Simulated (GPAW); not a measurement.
# SnS (Fm-3m): the S K absorption edge

How does the S K edge of SnS (Fm-3m) move when the bonds are compressed or stretched?

Program: GPAW 26.7.0. Level of theory: X-ray absorption from dipole matrix elements to empty bands, plane-wave PAW LDA. Results are calculated unless marked as measured.

## 1. Starting point

It takes space group Fm-3m (No. 225, cubic). The conventional cell has a = 5.800 Å, b = 5.800 Å, c = 5.800 Å, α = 90.00°, β = 90.00°, γ = 90.00°. Sn has 6 S at 2.90 Å nearest. Nearest to S lie 6 Sn at 2.90 Å. Farther neighbours and most contacts between anions are not listed.

Structure file:

```xyz
2
Lattice="0.0000 2.9000 2.9000 2.9000 0.0000 2.9000 2.9000 2.9000 0.0000" Properties=species:S:1:pos:R:3 pbc="T T T"
Sn    2.9000    2.9000    2.9000
S     0.0000    0.0000    0.0000
```

## 2. The field without a hole

The ground state comes first: it tells whether the system has a gap, which decides how the excited electron is treated.

Input file scf.py:

```python
import numpy as np
from ase import Atoms
from ase.parallel import parprint, paropen
from gpaw import GPAW, PW, FermiDirac, Mixer, MixerDif, setup_paths
from gpaw.test import gen
setup_paths.insert(0, '.')
gen('S', name='nch1s', xcname='LDA', corehole=(1, 0, 0), write_xml=True)
from gpaw.mpi import world
world.barrier()

atoms = Atoms('SnS',
    cell=[[0, 2.9, 2.9],
     [2.9, 0, 2.9],
     [2.9, 2.9, 0]],
    scaled_positions=[[0.5, 0.5, 0.5],
     [0, 0, 0]],
    pbc=True)
atoms.calc = calc = GPAW(legacy_gpaw=True, mode=PW(430, force_complex_dtype=True), xc='LDA', setups={1: 'nch1s'},
    kpts={'size': (7, 7, 7), 'gamma': True}, occupations=FermiDirac(0.05),
    charge=0, mixer=Mixer(0.1, 5, 50), maxiter=150,
    convergence={'density': 0.0001, 'eigenstates': 1e-6}, txt='scf.txt')
energy = atoms.get_potential_energy() + calc.get_reference_energy()
ef = calc.get_fermi_level()
out = dict(energy=energy, fermi=ef, forces=atoms.get_forces().tolist())
parprint(f'all-electron energy {energy:.4f} eV, Fermi level {ef:.4f} eV')
ev = np.array([[calc.get_eigenvalues(k, s) for k in range(len(calc.get_ibz_k_points()))] for s in range(calc.get_number_of_spins())])
out['homo'], out['lumo'], out['counts'] = ev[ev < ef].max(), ev[ev > ef].min(), sorted(set((ev < ef).sum((0, 2)).tolist()))
out['filled'] = (ev[:, 0] < ef).sum(1).tolist()
import json
with paropen('out.json', 'w') as f:
    json.dump(out, f)
```

Run with:

```console
$ OMP_NUM_THREADS=1 mpirun -n 4 gpaw python scf.py
```

Numbers of over 12 decimals in the logs are rounded to 6 here.

The program printed:

```text
Input parameters:
  convergence: {density: 0.0001,
                eigenstates: 1e-06}
  kpts: {gamma: True,
         size: (7, 7, 7)}
  maxiter: 150
  mixer: {backend: pulay,
          beta: 0.1,
          method: separate,
          nmaxold: 5,
          weight: 50}
  mode: {ecut: 430.0,
         force_complex_dtype: True,
         name: pw}
  occupations: {fixmagmom: False,
                name: fermi-dirac,
                width: 0.05}
  setups: {1: nch1s}

Initialize ...

[... PAW data sets ...]

Reference energy: -178690.170754  # eV

Spin-paired calculation

[... convergence settings ...]
Symmetries present (total): 48
  [... symmetry matrices ...]

343 k-points: 7 x 7 x 7 Monkhorst-Pack grid
20 k-points in the irreducible part of the Brillouin zone
       k-points in crystal coordinates                weights
   0:     0.00000000    0.00000000    0.00000000          1/343
   1:     0.14285714    0.14285714    0.00000000          6/343
   2:     0.14285714    0.14285714    0.14285714          8/343
   3:     0.28571429    0.14285714    0.14285714         12/343
   4:     0.28571429    0.28571429    0.00000000          6/343
   5:     0.28571429    0.28571429    0.14285714         24/343
   6:     0.28571429    0.28571429    0.28571429          8/343
   7:     0.42857143   -0.28571429   -0.28571429         12/343
   8:     0.42857143    0.28571429   -0.42857143         48/343
   9:     0.42857143    0.28571429   -0.28571429         24/343
          ...
  19:     0.42857143    0.42857143    0.42857143          8/343

Wave functions: Plane wave expansion
  Cutoff energy: 430.000 eV
  Number of coefficients (min, max): 965, 998
  Pulay-stress correction: 0.000000 eV/Ang^3 (de/decut=0.000000)
  Using FFTW library
  Wavefunction extrapolation:
    Improved wavefunction reuse through dual PAW basis

Occupation numbers: Fermi-Dirac:
  width: 0.0500  # eV

Eigensolver
   Davidson(niter=2)

Densities:
  Coarse grid: 20*20*20 grid
  Fine grid: 40*40*40 grid
  Total Charge: 0.000000

Density mixing:
  Method: separate
  Backend: pulay
  Linear mixing parameter: 0.1
  old densities: 5
  Width of damping distribution: 1.1
  Damping of long wavelength oscillations: 50

[... Hamiltonian set-up ...]
Number of atoms: 2
Number of atomic orbitals: 13
Number of bands in calculation: 13
Number of valence electrons: 20
Bands to converge: occupied

... initialized

Initializing position-dependent things.

Density initialized from atomic densities
Creating initial wave functions:
  13 bands from LCAO basis set

                Sn

       S

Atomic positions and initial magnetic moments

Positions:
   0 Sn     2.900000    2.900000    2.900000    ( 0.0000,  0.0000,  0.0000)
   1 S      0.000000    0.000000    0.000000    ( 0.0000,  0.0000,  0.0000)

Unit cell:
           periodic     x           y           z      points  spacing
  1. axis:    yes    0.000000    2.900000    2.900000    20     0.1674
  2. axis:    yes    2.900000    0.000000    2.900000    20     0.1674
  3. axis:    yes    2.900000    2.900000    0.000000    20     0.1674

  Lengths:   4.101219   4.101219   4.101219
  Angles:   60.000000  60.000000  60.000000

Effective grid spacing dv^(1/3) = 0.1827

iter:   1   -10.442969
iter:   2   -10.328605   -1.29  -1.25
iter:   3   -10.188560   -1.89  -1.36
iter:   4   -10.182878   -2.53  -1.69
iter:   5   -10.179522c  -3.93  -1.95
iter:   6   -10.179533c  -4.78  -2.98
iter:   7   -10.179471c  -5.14  -2.95
iter:   8   -10.179468c  -6.59c -3.48
iter:   9   -10.179467c  -7.54c -4.21c

Converged after 9 iterations.

Dipole moment: (0.000000, 0.000000, -0.000000) |e|*Ang

Energy contributions relative to reference atoms: (reference = -178690.170754)

Kinetic:         +8.828428
Potential:       -9.687359
External:        +0.000000
XC:              -9.402697
Entropy (-ST):   -0.000022
Local:           +0.082172
SIC:             +0.000000
--------------------------
Free energy:    -10.179478
Extrapolated:   -10.179467

Showing only first 2 kpts
 Kpt  Band  Eigenvalues  Occupancy
  0     8      3.49492    2.00000
  0     9      3.49492    2.00000
  0    10     10.73910    0.00000
  0    11     10.73910    0.00000

  1     8      3.19172    2.00000
  1     9      4.74553    2.00000
  1    10      8.22665    0.00000
  1    11     10.41675    0.00000

Fermi level: 6.28695

Gap: 0.885 eV
Transition (v -> c):
  (s=0, k=12, n=9, [0.43, 0.29, 0.29]) -> (s=0, k=12, n=10, [0.43, 0.29, 0.29])
No difference between direct/indirect transitions

Forces in eV/Ang:
  0 Sn    0.00000   -0.00000    0.00000
  1 S    -0.00000    0.00000    0.00000
Scalar-relativistic atomic LDA calculation for S (Sulfur, Z=16)
Core hole in 1s state (1s occupation: 2.0)
450 radial gridpoints.
|------------------------------------------------|
|------------------------------------------------|
[... the atom generator's iteration count ...]

Energy contributions:
-------------------------
Kinetic:     +398.923399
XC:           -24.210329
Potential:   -772.509196
-------------------------
Total:       -397.796126

state      eigenvalue         ekin         rmax
-----------------------------------------------
1s^2.0 :   -88.078630   121.519046        0.063
2s^2.0 :    -7.745453    18.438857        0.389
2p^6.0 :    -5.751715    17.606302        0.325
3s^2.0 :    -0.634959     2.788351        1.406
3p^4.0 :    -0.261139     1.948270        1.598
-----------------------------------------------
(units: Bohr and Hartree)

Generating PAW setup
Kinetic energy of the core from tauc = 386.637961
Cutoffs:
rc(s)=1.840
rc(p)=1.850
rc(d)=1.700
rc(vbar)=1.720
rc(comp)=1.430
rc(nct)=1.850

Kinetic energy of the core states: 385.553617
Charge: 0.0
Core electrons: 10.0
Valence electrons: 6.0
Pseudo-core charge: 0.059824
Shape function alpha=4.890
Pseudo-electron charge 6.430847
state    eigenvalue         norm
--------------------------------
3s(2) :    -0.634959     1.191395
*s    :     0.365041
3p(4) :    -0.261139     0.997058
*p    :     0.738861
*d    :     0.000000
--------------------------------

Diagonalizing with gridspacing h=0.050

state   all-electron     PAW
-------------------------------
3s:      -0.634959    -0.635587
3p:      -0.261139    -0.261554
*d:                    0.043150
*f:                    0.074695
-------------------------------
all-electron energy -178700.3502 eV, Fermi level 6.2869 eV
```

Run time: 3.5 s. Hardware: 4 MPI ranks of Arm Neoverse V1, shared host; peak memory 0.16 GiB; 14 s of CPU time.

The mesh shows a gap of 0.88 eV, so the hole is first treated in a charged cell, without the excited electron.

## 3. Reference energy of the supercell

The photon energy needs a difference of total energies, so the cell and mesh of the coming hole run are first run without a hole.

scf.py: that of step 2 with these lines changed.

```diff
@@ -10,11 +10,17 @@
 
-atoms = Atoms('SnS',
-    cell=[[0, 2.9, 2.9],
-     [2.9, 0, 2.9],
-     [2.9, 2.9, 0]],
+atoms = Atoms('Sn4S4',
+    cell=[[0, -5.8, 0],
+     [-5.8, 0, 0],
+     [0, 0, -5.8]],
     scaled_positions=[[0.5, 0.5, 0.5],
-     [0, 0, 0]],
+     [0, 0.5, 0],
+     [0.5, 0, 0],
+     [0, 0, 0.5],
+     [0, 0, 0],
+     [0.5, 0, 0.5],
+     [0, 0.5, 0.5],
+     [0.5, 0.5, 0]],
     pbc=True)
-atoms.calc = calc = GPAW(legacy_gpaw=True, mode=PW(430, force_complex_dtype=True), xc='LDA', setups={1: 'nch1s'},
-    kpts={'size': (7, 7, 7), 'gamma': True}, occupations=FermiDirac(0.05),
+atoms.calc = calc = GPAW(legacy_gpaw=True, mode=PW(430, force_complex_dtype=True), xc='LDA', setups={4: 'nch1s'},
+    kpts={'size': (3, 3, 3), 'gamma': True}, occupations=FermiDirac(0.02),
     charge=0, mixer=Mixer(0.1, 5, 50), maxiter=150,
```

The program printed:

```text
Input parameters:
  convergence: {density: 0.0001,
                eigenstates: 1e-06}
  kpts: {gamma: True,
         size: (3, 3, 3)}
  maxiter: 150
  mixer: {backend: pulay,
          beta: 0.1,
          method: separate,
          nmaxold: 5,
          weight: 50}
  mode: {ecut: 430.0,
         force_complex_dtype: True,
         name: pw}
  occupations: {fixmagmom: False,
                name: fermi-dirac,
[...]
3s(2) :    -0.634959     1.191395
*s    :     0.365041
3p(4) :    -0.261139     0.997058
*p    :     0.738861
*d    :     0.000000
--------------------------------

Diagonalizing with gridspacing h=0.050

state   all-electron     PAW
-------------------------------
3s:      -0.634959    -0.635587
3p:      -0.261139    -0.261554
*d:                    0.043150
*f:                    0.074695
-------------------------------
all-electron energy -714801.9148 eV, Fermi level 6.2203 eV
[key lines of the parts left out:]
Converged after 9 iterations.
Dipole moment: (-0.000000, -0.000000, -0.000000) |e|*Ang
Free energy:    -41.231736
Fermi level: 6.22032
```

Elapsed: 6.4 s, on 4 MPI ranks; peak memory 0.22 GiB; 25 s of CPU time.

Reference energy: -714801.915 eV with the cores included.

(Continued in part 2 of 3.)

[Banner, clock and machine lines of the logs are left out without a mark of their own.]

[Logs are printed without paths, hosts, clocks, repeated set-up lines and the standing remarks that a program may print on its own settings, such as how far it seeks lower states.]

[Hosts, paths, dates, database ids (printed as entryN), source tags and the programs' standing remarks are cut or masked in the printed files.]

[Lists of maxima count a maximum above −3 eV only where it reaches 4 % of the highest in the window and stands out from its surroundings by 2 % of it (1.5 % where it reaches 55 %); shoulders and weaker maxima are passed over, and of the rest the first, up to two pre-edge ones and the few strongest are named.]
